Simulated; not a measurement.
### Relaxing a frame of liquid (K,Li)2CO3 from 1000 K (186 atoms)

The cell holds 186 atoms: 31 C, 93 O, 24 K and 38 Li. Cell: a = 13.884 Å, b = 13.884 Å, c = 13.884 Å, α = 90.0°, β = 90.0°, γ = 90.0°. 24 K+, 38 Li+, 31 CO3 2- placed at random, at 1.9 g/cm^3; overlaps pushed apart, then 10 ps at 1400 K with harmonic planar carbonate ions with charges +1 on C and -1 on O; Joung-Cheatham ions (J. Phys. Chem. B 112, 9020 (2008)); charges of ions scaled by 0.8. Snapshot after 20 ps at 1000 K and fixed volume. The density is a measured one.; then relaxed.

```yaml
method: Kohn-Sham DFT, PBE, PAW (set soft_2), plane waves
program: unnamed code
settings_of_one_run: cutoff 420 eV, 1×1×1 k-mesh, fixed occupations, threads 4, repeats 1×1×1
cost: 3 runs, 37 min in all on 4 threads of Intel Xeon Platinum 8488C (Sapphire Rapids), shared host (the runs of this entry)
notes: One k-point samples the zone, so gaps and level spacings can miss the band edges. The program’s warnings: xc potential rough in thin density. The highest filled and lowest empty levels differ by 3.55 eV (at Γ alone); a semilocal functional tends to put such gaps too low. In a disordered cell it changes from sample to sample and from frame to frame.
energy_change_in_the_relaxation: -224.5 meV/atom
r_m_s_displacement: 0.928 Å
largest_displacement: 2.71 Å
free_energy_per_atom: -566.3659 eV/atom
pressure: -0.522 GPa
r_m_s_force_component: 0.00511 eV/Å
spacing_of_highest_filled_and_lowest_empty_level: 3.551 eV
wall_time_of_the_3_dft_runs: 37 min
```

Relaxation lowers the energy by 224 meV/atom and moves atoms by 0.93 Å r.m.s.; the r.m.s. force component goes from 2.3 to 0.0051 eV/Å, the pressure goes from 4.2 to -0.52 GPa, and the gap from 1.54 to 3.55 eV. By the final cutoffs 62 of 369 bonded pairs parted and 79 joined. First to last step the energy falls by 41.751 eV; the largest move, 2.71 Å, is that of K140.

[Logs are printed without paths, hosts, clocks, repeated set-up lines and the standing remarks that a program may print on its own settings, such as how far it seeks lower states.]

[Hosts, paths, dates, database ids (printed as entryN), source tags and the programs' standing remarks are cut or masked in the printed files.]
